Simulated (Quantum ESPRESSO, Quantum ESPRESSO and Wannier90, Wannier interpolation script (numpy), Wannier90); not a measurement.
# Strain and the Hall conductivities of Hf

Aim: follow the Hall conductivities of Hf as the cell is strained.

Program: Quantum ESPRESSO and Wannier90. Level of theory: PBE, plane waves, spinors with spin–orbit coupling; Wannier interpolation. Results are calculated unless marked as measured.

### Step 1. Set-up

The structure is hexagonal, space group P6_3/mmc (No. 194). Conventional cell: a = 3.197 Å, b = 3.197 Å, c = 5.058 Å, α = 90.00°, β = 90.00°, γ = 120.00°. Nearest to Hf lie 12 Hf at 3.13 to 3.20 Å.

The cell is taken from the Crystallography Open Database. 

### Step 2. Self-consistent run, Quantum ESPRESSO

Without spin–orbit coupling the spin Hall conductivity of a non-magnetic crystal vanishes, so the run uses two-component states. It also sets the energy scale for the windows of the Wannier step.

scf.in reads:

```
&control
  calculation = 'scf', prefix = 'w', outdir = './tmp', pseudo_dir = './pseudo'
/
&system
  ibrav = 0, nat = 2, ntyp = 1
  ecutwfc = 49
  occupations = 'smearing', smearing = 'fd', degauss = 0.003675
  nbnd = 55
  noncolin = .true., lspinorb = .true.
/
&electrons
  conv_thr = 1e-09, mixing_beta = 0.4, mixing_mode = 'plain', electron_maxstep = 100
/
CELL_PARAMETERS angstrom
 3.19670000 0.00000000 0.00000000
 -1.59835000 2.76842341 0.00000000
 0.00000000 0.00000000 5.05780000
ATOMIC_SPECIES
 Hf 1.0 Hf.upf
ATOMIC_POSITIONS crystal
 Hf 0.33333333 0.66666667 0.25000000
 Hf 0.66666667 0.33333333 0.75000000
K_POINTS automatic
 8 8 4 0 0 0
```

Command:

```sh
OMP_NUM_THREADS=1 mpirun -n 4 pw.x -nk 4 -in scf.in > scf.out
```

Log:

```text
[excerpt: banner, timings and solver notes left out]
Program PWSCF v.7.5 starts
     bravais-lattice index     =            0
     lattice parameter (alat)  =       6.0409  a.u.
     unit-cell volume          =     302.0596 (a.u.)^3
     number of atoms/cell      =            2
     number of atomic types    =            1
     number of electrons       =        24.00
     number of Kohn-Sham states=           55
[...]
Called by electrons:
     Called by c_bands:
     Called by *egterg:
     Called by h_psi:
                                        0.00s GPU  (     317 calls)
     General routines
     Parallel routines
=------------------------------------------------------------------------------=
   JOB DONE.
=------------------------------------------------------------------------------=
=------------------------------------------------------------------------------=
   JOB DONE.
=------------------------------------------------------------------------------=
[key lines of the parts left out:]
!    total energy              =    -226.14422977 Ry
the Fermi energy is    14.6137 ev
convergence has been achieved in   8 iterations
```

It took 25 s on 4 MPI ranks of Arm Neoverse V2, shared host.

Read from the output:

```
Fermi energy : 14.61 eV
```

The run, held to time reversal, converged; its Fermi energy lies at 14.61 eV on this program's zero.

### Step 3. Non-self-consistent run

This interface needs every point of a uniform mesh, without symmetry, and many empty states for the outer window.

nscf.in reads:

```
&control
  calculation = 'nscf', prefix = 'w', outdir = './tmp', pseudo_dir = './pseudo', verbosity = 'low'
/
&system
  ibrav = 0, nat = 2, ntyp = 1
  ecutwfc = 49
  occupations = 'smearing', smearing = 'fd', degauss = 0.003675
  nbnd = 90
  noncolin = .true., lspinorb = .true.
  nosym = .true., noinv = .true.
/
&electrons
  conv_thr = 1e-09, mixing_beta = 0.4, mixing_mode = 'plain', electron_maxstep = 100, diago_full_acc = .true.
/
CELL_PARAMETERS angstrom
 3.19670000 0.00000000 0.00000000
 -1.59835000 2.76842341 0.00000000
 0.00000000 0.00000000 5.05780000
ATOMIC_SPECIES
 Hf 1.0 Hf.upf
ATOMIC_POSITIONS crystal
 Hf 0.33333333 0.66666667 0.25000000
 Hf 0.66666667 0.33333333 0.75000000
K_POINTS crystal
75
 0.0000000000 0.0000000000 0.0000000000 0.01333333
 0.0000000000 0.0000000000 0.3333333333 0.01333333
 0.0000000000 0.0000000000 0.6666666667 0.01333333
 ... (the rest of the uniform mesh)
```

Command:

```sh
OMP_NUM_THREADS=1 mpirun -n 4 pw.x -nk 4 -in nscf.in > nscf.out
```

Log:

```text
[excerpt: banner, timings and solver notes left out]
[banner, memory and clock lines left out]
     bravais-lattice index     =            0
     lattice parameter (alat)  =       6.0409  a.u.
     unit-cell volume          =     302.0596 (a.u.)^3
     number of atoms/cell      =            2
     number of atomic types    =            1
     number of electrons       =        24.00
     number of Kohn-Sham states=           90
     kinetic-energy cutoff     =      49.0000  Ry
     charge density cutoff     =     196.0000  Ry
[...]
34.7472  34.7472  34.9236  34.9236  37.1338  37.1338  37.8100  37.8100
    38.5288  38.5288  38.9493  38.9493  40.8596  40.8596  41.6408  41.6408
    42.3736  42.3736  44.0988  44.0988  44.2573  44.2573  45.1257  45.1257
    46.0440  46.0440  47.6428  47.6428  49.7427  49.7427  49.8790  49.8790
    51.3574  51.3574
     the Fermi energy is    14.5573 ev
     (compare with:    14.6137 eV, computed in scf)
     XML data file, pseudopotentials, collected wavefunctions
                                        0.00s GPU  (     905 calls)
                                        0.00s GPU  (     905 calls)
```

It took 1.7 min on 4 MPI ranks.

### Step 4. The interface to Wannier90

Overlaps between neighbouring points give spreads and the position operator; the spin matrices serve the spin current.

pw2wan.in reads:

```
&inputpp
  outdir = './tmp', prefix = 'w', seedname = 'w'
  write_mmn = .true., write_amn = .true., write_spn = .true., spn_formatted = .true.
/
```

Command:

```sh
OMP_NUM_THREADS=1 mpirun -n 4 pw2wannier90.x -in pw2wan.in > pw2wannier90.out
```

Log:

```text
[excerpt: banner, timings and solver notes left out]
[banner, memory and clock lines left out]
     Reading nscf_save data
     ./tmp/w.save/
     IMPORTANT: XC functional enforced from input :
     Exchange-correlation= PBE
                           (   1   4   3   4   0   0   0)
     Any further DFT definition will be discarded
     Please, verify this is what you really want
     Reading collected, re-writing distributed wavefunctions
      Spin CASE ( non-collinear )
  Wannier mode is: standalone
  -----------------
  *** Reading nnkp
  -----------------
[...]
-0.000005    0.577353    0.395549  1  1  1    1.000000
[... cut ...]
  *** Compute  A projections
  Number of local k points =       75
  AMN calculated
  ---------------
  *** Compute  M
  ---------------
  Number of local k points =       75
  MMN calculated
  ------------------
  *** Compute  Spin
  ------------------
  Number of local k points =       75
  SPIN calculated
  *** Orbital terms are not computed
  *** SHC terms are not computed
  ----------------
  *** Write bands
  ----------------
  *** Plot info is not printed
  *** Parity info is not printed
  ------------
  *** Stop pp
  ------------
     Internal routines:
     Internal routines:
```

The job ended after 20 s (4 MPI ranks).

### Step 5. Wannier90

The subspace is chosen for smoothness across the zone with the frozen states kept; with no localisation steps the functions are the projections of the trial orbitals on that subspace.

w.win reads:

```
num_wann = 36
num_bands = 74
exclude_bands = 1-16
dis_win_max = 49.4
dis_froz_max = 17.61
dis_num_iter = 100
dis_conv_tol = 1e-7
dis_mix_ratio = 0.8
num_iter = 0
conv_tol = 1e-6
conv_window = 4
num_print_cycles = 50
guiding_centres = true
spinors = true
spn_formatted = true
write_u_matrices = true
begin projections
f=0.333333,0.666667,0.250000:s;p;d
f=0.666667,0.333333,0.750000:s;p;d
end projections
begin unit_cell_cart
ang
 3.19670000 0.00000000 0.00000000
 -1.59835000 2.76842341 0.00000000
 0.00000000 0.00000000 5.05780000
end unit_cell_cart
begin atoms_frac
Hf 0.33333333 0.66666667 0.25000000
Hf 0.66666667 0.33333333 0.75000000
end atoms_frac
mp_grid = 5 5 3
begin kpoints
 0.0000000000 0.0000000000 0.0000000000
 0.0000000000 0.0000000000 0.3333333333
 0.0000000000 0.0000000000 0.6666666667
 ... (the rest of the uniform mesh)
end kpoints
```

Command:

```sh
OMP_NUM_THREADS=1 mpirun -n 4 wannier90.x w > wannier90.out
```

Log:

```text
[excerpt: banners, tables of k-points and intermediate centres left out]
                                    SYSTEM
                                    ------
                              Lattice Vectors (Ang)
                    a_1     3.196700   0.000000   0.000000
                    a_2    -1.598350   2.768423   0.000000
                    a_3     0.000000   0.000000   5.057800
                   Unit Cell Volume:      44.76062  (Ang^3)
                        Reciprocal-Space Vectors (Ang^-1)
                    b_1     1.965522   1.134795  -0.000000
[...]
 All done: wannier90 exiting
```

Wannier90's subspace iteration was stopped at its cap, which is common practice; the check of the interpolation is the first test of the model.

Numbers from this step:

* gauge-invariant spread: 40.07 Å²
* diagonal spread: 0.03323 Å²
* off-diagonal spread: 27.78 Å²
* total spread: 67.88 Å²

Interpolated by postw90 (geninterp) along a path through the zone, the model misses the run's bands near the Fermi energy by 28 meV r.m.s. (104 meV at most).

### Step 6. Interpolation on dense meshes

The spin Berry curvature peaks sharply where spin–orbit coupling splits states near the Fermi energy, so the sum is repeated on finer meshes, and a temperature smooths the occupation step.

A script takes Wannier90's subspace and gauge as they are, with no iterations of its own, and reads the exact spin matrices. Pairs of states closer than 0.02 eV are damped in the spin and orbital sums (the key broadening serves the optics alone). Meshes are rounded to multiples of the Wannier mesh, and the results are averaged over the point group, which imposes its zeros and equalities. The key l_leaves_out drops the listed p shells from the orbital operator. 

berry.in reads:

```
seed = w
model = wannier90
reduce_mesh = true
fermi_energy = 14.61366
temperature = 300
threads = 4
electrons = 8
meshes = 30 30 18  60 60 36  90 90 54
outer_window = 7.05 49.4
frozen_window = 7.05 17.61
l_leaves_out = 2 5  # p shells of the metals
broadening = 0.1
```

Command:

```sh
python berry.py berry.in
```

Log:

```text
Wannier interpolation of Berry-phase quantities

 bands 74, functions 36, k-points 75 (5 5 3), neighbours 8
 states in the outer window: 68 to 72; frozen: 14 to 20
 subspace: Omega_I = 40.0680 A^2 [...]; least singular value of the projections 3.89e-02; [...]; share on the trial orbitals 0.9626
 total spread 67.8845 A^2
   n      centre (A)                     spread (A^2)
   1    0.0000    1.8456    1.2645     2.3317
   2    0.0000    1.8456    1.2645     2.3317
   3    0.0000    1.8456    1.2644     2.7040
   4    0.0000    1.8456    1.2644     2.7040
   5    0.0000    1.8724    1.2645     2.6077
   6    0.0000    1.8724    1.2645     2.6077
[...]
sums are averaged over 48 operations of the point group (24 with time reversal)
 Fermi level of the model for 8 electrons at 300 K: 14.6196 eV (+6 meV from the typed one)
 model ready after 5 s

 anomalous Hall conductivity at the Fermi level (S/cm)
   mesh            T = 0: yz          zx          xy    |  T: yz          zx          xy       seconds   points summed
   30   30   18          0.0         0.0         0.0  |         0.0         0.0         0.0      10.1     16200
   60   60   36          0.0         0.0         0.0  |         0.0         0.0         0.0       6.4      9975
   90   90   54          0.0         0.0         0.0  |         0.0         0.0         0.0      17.1     27750
 mesh 30 30 18: spin Hall z:xy x:yz y:zx    -374.2     -82.4     124.3; orbital    2661.0    4979.4    5294.3; Nernst   0.000   0.000   0.000
 mesh 60 60 36: spin Hall z:xy x:yz y:zx    -374.7     -79.6     125.8; orbital    2658.8    4980.0    5293.6; Nernst   0.000   0.000   0.000
 mesh 90 90 54: spin Hall z:xy x:yz y:zx    -374.5     -77.4     125.8; orbital    2658.8    4981.2    5293.6; Nernst   0.000   0.000   0.000
 largest part removed by the averaging on the shifted mesh 30 30 18 (noise of model and mesh): ahc 0, shc 1, ohc 5

 at the Fermi level, T = 300 K: states below 8.000, density of states 1.499 /eV a cell
[...]
plasma energies xx yy zz (eV):    3.927    3.927    4.040
[...]
spin Hall conductivity ((hbar/e) S/cm); rows current, columns field
   x         0.0        0.0        0.0
             0.0        0.0      -77.4
             0.0     -125.8        0.0
   y         0.0        0.0       77.4
             0.0        0.0        0.0
           125.8        0.0        0.0
   z         0.0     -374.5        0.0
           374.5        0.0        0.0
             0.0        0.0        0.0
 orbital (atom-centred) Hall conductivity ((hbar/e) S/cm); rows current, columns field
   x         0.0        0.0        0.0
             0.0        0.0     4981.2
             0.0    -5293.6        0.0
   y         0.0        0.0    -4981.2
             0.0        0.0        0.0
          5293.6        0.0        0.0
   z         0.0     2658.8        0.0
         -2658.8        0.0        0.0
             0.0        0.0        0.0
[...]
done after 39 s
```

It took 39 s on 4 threads; peak memory 0.42 GiB.

The model follows the run's bands within 1.5 eV of the Fermi energy to 28 meV r.m.s. and 104 meV at worst, inside the 50 and 400 meV that were set as limits.

On the meshes from coarse to fine the spin Hall component z:xy at 300 K reads -374, -375 and -374 (hbar/e) S/cm. The last step changes it by under 1 %, so at the Fermi energy the sum has settled for this model.

T = 300 K, mesh [90, 90, 54]. Table of spin Hall conductivity by shift of the Fermi energy, zero at the neutral filling; values in (hbar/e) S/cm:

| shift of the Fermi energy (eV) | z:xy | x:yz | y:zx |
| --- | --- | --- | --- |
| -1.50 | 856 | 582 | 500 |
| -1.40 | 1256 | 652 | 579 |
| -1.35 | 1247 | 681 | 612 |
| -1.25 | 910 | 567 | 511 |
| -1.20 | 766 | 453 | 409 |
| -1.10 | 594 | 292 | 268 |
| -1.00 | 519 | 211 | 201 |
| -0.95 | 512 | 168 | 180 |
| -0.85 | 510 | 40.1 | 154 |
| -0.75 | 294 | 14.7 | 153 |
| -0.70 | 146 | 95.3 | 173 |
| -0.60 | -4 | 247 | 293 |
| -0.55 | -28.1 | 396 | 441 |
| -0.45 | -34 | 721 | 739 |
| -0.35 | -220 | 330 | 350 |
| -0.30 | -360 | 198 | 221 |
| -0.20 | -517 | 94.5 | 132 |
| -0.10 | -527 | 6.8 | 111 |
| -0.05 | -467 | -33.9 | 112 |
| 0.00 | -374 | -77.4 | 126 |
| 0.05 | -255 | -127 | 158 |
| 0.10 | -116 | -181 | 209 |
| 0.20 | 161 | -277 | 326 |
| 0.30 | 310 | -320 | 274 |
| 0.35 | 295 | -333 | 176 |
| 0.45 | 157 | -376 | -31.1 |
| 0.55 | 10.9 | -422 | -198 |
| 0.60 | -65 | -450 | -279 |
| 0.70 | -263 | -524 | -434 |
| 0.75 | -414 | -571 | -490 |
| 0.85 | -867 | -717 | -508 |
| 0.95 | -1094 | -872 | -648 |
| 1.00 | -1076 | -978 | -812 |
| 1.10 | -1052 | -1211 | -1184 |
| 1.20 | -1127 | -1177 | -1208 |
| 1.25 | -1132 | -1120 | -1177 |
| 1.35 | -1061 | -1056 | -1130 |
| 1.40 | -1010 | -1019 | -1063 |
| 1.50 | -812 | -973 | -895 |

### Step 7. SCF on spinors, Quantum ESPRESSO

The cell is changed (axial strain -0.040, counted from the unstrained cell), and the chain is run anew.

The cell differs from the one that the last finished run ended in (a 3.197 → 3.263 Å, b 3.197 → 3.263 Å, c 5.058 → 4.855 Å).

Changes to scf.in since step 2:

```diff
@@ -14,5 +14,5 @@
 CELL_PARAMETERS angstrom
- 3.19670000 0.00000000 0.00000000
- -1.59835000 2.76842341 0.00000000
- 0.00000000 0.00000000 5.05780000
+ 3.26261828 0.00000000 0.00000000
+ -1.63130914 2.82551031 0.00000000
+ 0.00000000 0.00000000 4.85548800
 ATOMIC_SPECIES
@@ -23,2 +23,2 @@
 K_POINTS automatic
- 8 8 4 0 0 0
+ 7 7 5 0 0 0
```

Command:

```sh
OMP_NUM_THREADS=1 mpirun -n 4 pw.x -nk 4 -in scf.in > scf.out
```

Log:

```text
[excerpt: banner, timings and solver notes left out]
[banner, memory and clock lines left out]
     bravais-lattice index     =            0
     lattice parameter (alat)  =       6.1655  a.u.
     unit-cell volume          =     302.0596 (a.u.)^3
     number of atoms/cell      =            2
     number of atomic types    =            1
     number of electrons       =        24.00
     number of Kohn-Sham states=           55
[...]
The total energy is F=E-TS. E is the sum of the following terms:
     one-electron contribution =     -41.45041146 Ry
     hartree contribution      =      28.51402565 Ry
     xc contribution           =     -57.18411106 Ry
     ewald contribution        =    -156.01762992 Ry
     convergence has been achieved in   8 iterations
     XML data file, charge density, pseudopotentials, collected wavefunctions
                                        0.00s GPU  (     230 calls)
                                        0.00s GPU  (     230 calls)
[key lines of the parts left out:]
!    total energy              =    -226.13940596 Ry
the Fermi energy is    14.6633 ev
```

Wall time 18 s (4 MPI ranks).

Numbers from this step:

* Fermi energy: 14.66 eV

The run, held to time reversal, converged; its Fermi energy lies at 14.66 eV on this program's zero.

### Step 8. Wannier90

Wannier90 is run for this member, with no localisation steps.

Changes to w.win since step 5:

```diff
@@ -3,4 +3,4 @@
 exclude_bands = 1-16
-dis_win_max = 49.4
-dis_froz_max = 17.61
+dis_win_max = 49.48
+dis_froz_max = 17.66
 dis_num_iter = 100
@@ -22,5 +22,5 @@
 ang
- 3.19670000 0.00000000 0.00000000
- -1.59835000 2.76842341 0.00000000
- 0.00000000 0.00000000 5.05780000
+ 3.26261828 0.00000000 0.00000000
+ -1.63130914 2.82551031 0.00000000
+ 0.00000000 0.00000000 4.85548800
 end unit_cell_cart
```

Command:

```sh
OMP_NUM_THREADS=1 mpirun -n 4 wannier90.x w > wannier90.out
```

Log:

```text
[excerpt: banners, tables of k-points and intermediate centres left out]
                                    SYSTEM
                                    ------
                              Lattice Vectors (Ang)
                    a_1     3.262618   0.000000   0.000000
                    a_2    -1.631309   2.825510   0.000000
                    a_3     0.000000   0.000000   4.855488
                   Unit Cell Volume:      44.76062  (Ang^3)
                        Reciprocal-Space Vectors (Ang^-1)
                    b_1     1.925811   1.111867  -0.000000
[...]
 All done: wannier90 exiting
```

Wannier90's subspace iteration was stopped at its cap, which is common practice; the check of the interpolation is the first test of the model.

Read from the output:

* gauge-invariant spread: 39.81 Å²
* diagonal spread: 0.03406 Å²
* off-diagonal spread: 27.99 Å²
* total spread: 67.84 Å²

Interpolated by postw90 (geninterp) along a path through the zone, the model misses the run's bands near the Fermi energy by 38 meV r.m.s. (150 meV at most).

(Continued in part 2 of 2.)

[Logs and program files are shortened in this print: banners, set-up blocks, solver, clock and traceback lines can be left out without a mark of their own.]

[Logs are printed without paths, hosts, clocks, repeated set-up lines and the standing remarks that a program may print on its own settings, such as how far it seeks lower states.]

[Hosts, paths, dates, database ids (printed as entryN), source tags and the programs' standing remarks are cut or masked in the printed files.]

[Where a cell is said to come from a database of computed structures, the database is the Materials Project.]

[Lattice constants of own cells that a recipe calls measured were typed without a cited source.]
